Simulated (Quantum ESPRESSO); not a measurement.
# BaCoSO: which magnetic order is lowest, part 3 of 3

Does BaCoSO prefer parallel or opposed moments?

Quantum ESPRESSO 7.5; PBE with U = 3.5 eV on Co d (ortho-atomic projectors); plane waves with GBRV 1.5 PBE potentials, no spin-orbit coupling.

So far, absolute magnetization (μB): step 2 (run 1, typed as ferro ++) 6.04; step 3 (run 2 (antiferro +−)) 5.52.

### Step 6. Run 5 (antiferro q=(0,0,1/2) +−+−)

The cell is doubled to 16 atoms to hold this order.

pw.in reads:

```
&CONTROL
  calculation = 'scf'
  prefix = 'pwscf'
  outdir = './tmp'
  pseudo_dir = './pseudo'
  disk_io = 'nowf'
/
&SYSTEM
  ibrav = 0
  celldm(1) = 8
  nat = 16
  ntyp = 5
  ecutwfc = 40
  ecutrho = 280
  nbnd = 98
  occupations = 'smearing'
  smearing = 'fd'
  degauss = 0.00367493
  nspin = 2
  starting_magnetization(1) = 0
  starting_magnetization(2) = 0.1765
  starting_magnetization(3) = -0.1765
  starting_magnetization(4) = 0
  starting_magnetization(5) = 0
/
&ELECTRONS
  conv_thr = 3.2d-08
  electron_maxstep = 150
  mixing_beta = 0.3
/
ATOMIC_SPECIES
Ba    137.3270 ba_pbe_v1.uspp.F.UPF
Co1    58.9332 co_pbe_v1.2.uspp.F.UPF
Co2    58.9332 co_pbe_v1.2.uspp.F.UPF
S      32.0600 s_pbe_v1.4.uspp.F.UPF
O      15.9990 o_pbe_v1.2.uspp.F.UPF
CELL_PARAMETERS alat
   0.4766149123648   -1.5252208681147    0.0000000000000
   0.4766149123648    1.5252208681147    0.0000000000000
   0.0000000000000    0.0000000000000    2.9194114337686
ATOMIC_POSITIONS crystal
Ba      0.6136220000    0.3863780000    0.1250000000
Ba      0.6136220000    0.3863780000    0.6250000000
Ba      0.3863780000    0.6136220000    0.3750000000
Ba      0.3863780000    0.6136220000    0.8750000000
Co1     0.9056390000    0.0943610000    0.1250000000
Co2     0.9056390000    0.0943610000    0.6250000000
Co1     0.0943610000    0.9056390000    0.3750000000
Co2     0.0943610000    0.9056390000    0.8750000000
S       0.3095670000    0.6904330000    0.1250000000
S       0.3095670000    0.6904330000    0.6250000000
S       0.6904330000    0.3095670000    0.3750000000
S       0.6904330000    0.3095670000    0.8750000000
O       0.0000000000    0.0000000000    0.2500000000
O       0.0000000000    0.0000000000    0.7500000000
O       0.0000000000    0.0000000000    0.0000000000
O       0.0000000000    0.0000000000    0.5000000000
K_POINTS automatic
6 6 2 0 0 0
HUBBARD {ortho-atomic}
U Co1-3d 3.5000
U Co2-3d 3.5000
```

On the command line:

```
$ OMP_NUM_THREADS=1 mpirun -n 8 pw.x -nk 8 -in pw.in > pw.out
```

Output:

```text
     [... lines left out ...]
Program PWSCF v.7.5 starts
     [... lines left out ...]
     number of atoms/cell      =           16
     [... lines left out ...]
     number of electrons       =       156.00
     number of Kohn-Sham states=           98
     kinetic-energy cutoff     =      40.0000  Ry
     charge density cutoff     =     280.0000  Ry
     scf convergence threshold =      3.2E-08
     [... lines left out ...]
      4 Sym. Ops., with inversion, found ( 2 have fractional translation)
     [... lines left out ...]
     number of k points=    26  Fermi-Dirac smearing, width (Ry)=  0.0037
     [... lines left out ...]
     iteration # 58     ecut=    40.00 Ry     beta= 0.30
     [... lines left out ...]
[key lines of the parts left out:]
total energy              =   -1701.22367197 Ry
total magnetization       =     0.01 Bohr mag/cell
```

Wall time 24 min (8 MPI ranks of Arm Neoverse V1, shared host); peak memory 3.9 GiB.

Residual by cycle:

cycle, log10 residual and a bar from the least value:
```
        1        2.4 ##############################
        6        0.6 ###############
       11        0.4 #############
       16       -0.2 ########
       21        0.6 ###############
       26       -0.1 #########
       32       -0.4 ######
       37       -0.2 #########
       42       -1.1 #
       47       -1.1 
       52       -1.2 
       57       -1.1 #
```

The run was cut off at its time limit.

After 57 cycles the residual stands at 0.086.

### Step 7. Run 6 (antiferro q=(0,1/2,1/2) +−+−)

The cell is doubled to 16 atoms to hold this order.

pw.in reads:

```
&CONTROL
  calculation = 'scf'
  prefix = 'pwscf'
  outdir = './tmp'
  pseudo_dir = './pseudo'
  disk_io = 'nowf'
/
&SYSTEM
  ibrav = 0
  celldm(1) = 8
  nat = 16
  ntyp = 5
  ecutwfc = 40
  ecutrho = 280
  nbnd = 98
  occupations = 'smearing'
  smearing = 'fd'
  degauss = 0.00367493
  nspin = 2
  starting_magnetization(1) = 0
  starting_magnetization(2) = 0.1765
  starting_magnetization(3) = -0.1765
  starting_magnetization(4) = 0
  starting_magnetization(5) = 0
/
&ELECTRONS
  conv_thr = 3.2d-08
  electron_maxstep = 150
  mixing_beta = 0.3
/
ATOMIC_SPECIES
Ba    137.3270 ba_pbe_v1.uspp.F.UPF
Co1    58.9332 co_pbe_v1.2.uspp.F.UPF
Co2    58.9332 co_pbe_v1.2.uspp.F.UPF
S      32.0600 s_pbe_v1.4.uspp.F.UPF
O      15.9990 o_pbe_v1.2.uspp.F.UPF
CELL_PARAMETERS alat
   0.4766149123648   -1.5252208681147    0.0000000000000
   0.9532298247297    3.0504417362294    0.0000000000000
   0.4766149123648    1.5252208681147    1.4597057168843
ATOMIC_POSITIONS crystal
Ba      0.6136220000    0.0681890000    0.2500000000
Ba      0.6136220000    0.5681890000    0.2500000000
Ba      0.3863780000    0.9318110000    0.7500000000
Ba      0.3863780000    0.4318110000    0.7500000000
Co1     0.9056390000    0.9221805000    0.2500000000
Co2     0.9056390000    0.4221805000    0.2500000000
Co1     0.0943610000    0.0778195000    0.7500000000
Co2     0.0943610000    0.5778195000    0.7500000000
S       0.3095670000    0.2202165000    0.2500000000
S       0.3095670000    0.7202165000    0.2500000000
S       0.6904330000    0.7797835000    0.7500000000
S       0.6904330000    0.2797835000    0.7500000000
O       0.0000000000    0.7500000000    0.5000000000
O       0.0000000000    0.2500000000    0.5000000000
O       0.0000000000    0.0000000000    0.0000000000
O       0.0000000000    0.5000000000    0.0000000000
K_POINTS automatic
6 4 4 0 0 0
HUBBARD {ortho-atomic}
U Co1-3d 3.5000
U Co2-3d 3.5000
```

Output:

```text
     [... lines left out ...]
Program PWSCF v.7.5 starts
     [... lines left out ...]
     number of atoms/cell      =           16
     [... lines left out ...]
     number of electrons       =       156.00
     number of Kohn-Sham states=           98
     kinetic-energy cutoff     =      40.0000  Ry
     charge density cutoff     =     280.0000  Ry
     scf convergence threshold =      3.2E-08
     [... lines left out ...]
      2 Sym. Ops., with inversion, found
     [... lines left out ...]
     number of k points=    52  Fermi-Dirac smearing, width (Ry)=  0.0037
     [... lines left out ...]
     iteration # 12     ecut=    40.00 Ry     beta= 0.30
     [... lines left out ...]
[key lines of the parts left out:]
total energy              =   -1701.42596268 Ry
total magnetization       =     0.00 Bohr mag/cell
```

Run time: 13 min. Hardware: 8 MPI ranks; peak memory 5.6 GiB.

Residual by cycle:

cycle, log10 residual and a bar from the least value:
```
        1        2.4 ##########################
        2        2.8 ##############################
        3        1.1 ############
        4        0.8 #########
        5        1.0 ###########
        6        1.2 #############
        7        0.4 #####
        8        0.4 #####
        9        0.4 #####
       10        0.3 ###
       11        0.0
```

The run was cut off at its time limit.

After 11 cycles the residual stands at 0.92.

### Step 8. The states side by side

An order is kept where moments of 0.15 μB or more survive with the typed signs; meshes match where a doubled cell samples the same k points as the first cell.

Orders:

```csv
start,final state,typed order kept,energy over the lowest (meV a seeded atom),largest site moment (μB),net moment (μB a cell of the first run),mesh matched,CPU time (s)
ferro ++,ferromagnetic,yes,84.23,2.413,6,yes,1359
antiferro +-,antiferromagnetic,yes,757.1,2.277,8.43e-4,yes,2628
"antiferro q=(0,1/2,0) +--+",antiferromagnetic,yes,62.56,2.389,0,yes,7111
"antiferro q=(0,1/2,0) +-+-",antiferromagnetic,yes,0,2.34,0,yes,7234
```

### Step 9. Fillings of the first corrected shells

```csv
start,type,spin,occupation numbers
ferro ++,Co,up,0.982 0.983 0.987 0.994 0.994
ferro ++,Co,down,0.132 0.133 0.138 0.971 0.979
ferro ++,Co,up,0.982 0.983 0.987 0.994 0.994
ferro ++,Co,down,0.132 0.133 0.138 0.971 0.979
antiferro +-,Co1,up,0.976 0.976 0.981 0.990 0.992
antiferro +-,Co1,down,0.133 0.144 0.448 0.776 0.970
antiferro +-,Co2,up,0.133 0.144 0.447 0.776 0.970
antiferro +-,Co2,down,0.976 0.976 0.981 0.990 0.992
"antiferro q=(0,1/2,0) +--+",Co1,up,0.981 0.982 0.985 0.993 0.993
"antiferro q=(0,1/2,0) +--+",Co1,down,0.132 0.136 0.145 0.975 0.981
"antiferro q=(0,1/2,0) +--+",Co2,up,0.132 0.136 0.145 0.975 0.981
"antiferro q=(0,1/2,0) +--+",Co2,down,0.981 0.982 0.985 0.993 0.993
"antiferro q=(0,1/2,0) +-+-",Co1,up,0.979 0.980 0.984 0.991 0.992
"antiferro q=(0,1/2,0) +-+-",Co1,down,0.140 0.147 0.158 0.975 0.984
"antiferro q=(0,1/2,0) +-+-",Co2,up,0.140 0.147 0.158 0.975 0.984
"antiferro q=(0,1/2,0) +-+-",Co2,down,0.979 0.980 0.984 0.991 0.992
```

### Step 10. What came out

* moments, largest by run: 2.41, 2.28, 2.39, 2.34 μB
* spread of the energies of the runs with moments: 757 meV a seeded atom

Under a U these runs seem to end in unlike orbital states: the fillings of their corrected shells differ, or their energies lie too far apart for exchange alone. The differences are then no exchange energies, and the ranking says little of the magnetic order. Seeding all runs from one set of occupation matrices is the usual remedy.

[Logs and program files are shortened in this print: banners, set-up blocks, solver, clock and traceback lines can be left out without a mark of their own.]

[Logs are printed without paths, hosts, clocks, repeated set-up lines and the standing remarks that a program may print on its own settings, such as how far it seeks lower states.]

[Hosts, paths, dates, database ids (printed as entryN), source tags and the programs' standing remarks are cut or masked in the printed files.]

[Where a cell is said to come from a database of computed structures, the database is the Materials Project.]
